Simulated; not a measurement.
System: Ga2S3 (Cc).

Symmetry: Cc, No. 9, monoclinic system. The conventional cell has a = 11.107 Å, b = 6.395 Å, c = 7.021 Å, α = 90.00°, β = 121.17°, γ = 90.00°. Nearest to Ga lie 4 S at 2.19 to 2.33 Å. Nearest to Ga lie 4 S at 2.20 to 2.32 Å. S has 2 Ga at 2.19 to 2.20 Å nearest. S has 3 Ga at 2.31 to 2.32 Å nearest. Nearest to S lie 3 Ga at 2.31 to 2.33 Å. Farther neighbours and most contacts between anions are not listed.

```
Ga S
1.0
     5.55350   -3.19750    0.00000
     5.55350    3.19750    0.00000
    -3.63392    0.00000    6.00742
Ga S
4 6
Direct
  0.63979 0.44447 0.12512
  0.44447 0.63979 0.62512
  0.26820 0.13232 0.11559
  0.13232 0.26820 0.61559
  0.90890 0.08110 0.98380
  0.08110 0.90890 0.48380
  0.43030 0.24530 0.49990
  0.24530 0.43030 0.99990
  0.59010 0.75810 0.00840
  0.75810 0.59010 0.50840
```

The cell and positions come from the Crystallography Open Database and are kept as given unless a step says otherwise.

Gaps computed with an electronic-structure code without a self-energy: LDA 1.67 eV, LDA+SOC 1.66 eV, HSE06 3.01 eV and PBE0 3.69 eV. The mean ε∞ by LDA perturbation theory is 6.34.

**Question.** Estimate the G0W0@LDA gap with 4×4×2 mesh, 1073 empty bands, screening to 170 eV, PAW set soft_1 files.

About 3.04 eV: on its mesh the run moves the gap from 1.66 eV by +1.38 eV. Among the scalar-relativistic levels given, HSE06 is nearest (−0.03 eV). One-shot corrections scale roughly with one over ε∞, here 0.16. Bands and cutoff are finite, so the gap is not at the basis limit. The miss can reach some tenths of an eV and take either sign; the mesh is an error of its own. The 4×4×2 mesh is coarse for this cell (its supercell is 14 Å along the shortest edge). The RPA ε∞ on it, from the LDA start, is 6.00, 6.15 and 6.66; such meshes misread the long-range screening, most where the gap is narrow. The many-body steps are scalar-relativistic: spin-orbit coupling is not in them.

Wall times in the study that this comes from, which may hold more runs than are used here (Ga2S3, 10 atoms, cutoff 420 eV), all on 1 × NVIDIA H100 80GB HBM3 (shared by up to 6 runs) with 3 threads of AMD EPYC 7R13 (Zen 3), shared host:

| run | level | k-mesh | empty bands | screening cutoff | frequencies | wall time |
| --- | --- | --- | --- | --- | --- | --- |
| SCF and bands | LDA | 4×4×4 | – | – | – | 6 s |
| G0W0 | LDA | 4×4×2 | 1073 | 170 eV | contour deformation | 3.3 min |
| SCF and bands | HSE06 | 4×4×4 | – | – | – | 60 s |
| SCF and bands | LDA, spin-orbit | 4×4×4 | – | – | – | 13 s |
| dielectric response | LDA | 4×4×4 | – | – | – | 74 s |
| SCF and bands | PBE0 | 4×4×4 | – | – | – | 77 s |

[Paths, hosts, dates, memory and timing lines, banners, echoed tables and standing remarks are left out of the program output.]

[Logs are printed without paths, hosts, clocks, repeated set-up lines and the standing remarks that a program may print on its own settings, such as how far it seeks lower states.]

[Runs of the session that timed out or met a known fault of the program may be left out.]

[Cells called generated may have been cut or substituted from an entry of the Crystallography Open Database or the Materials Project.]

[Hosts, paths, dates, database ids (printed as entryN), source tags and the programs' standing remarks are cut or masked in the printed files.]
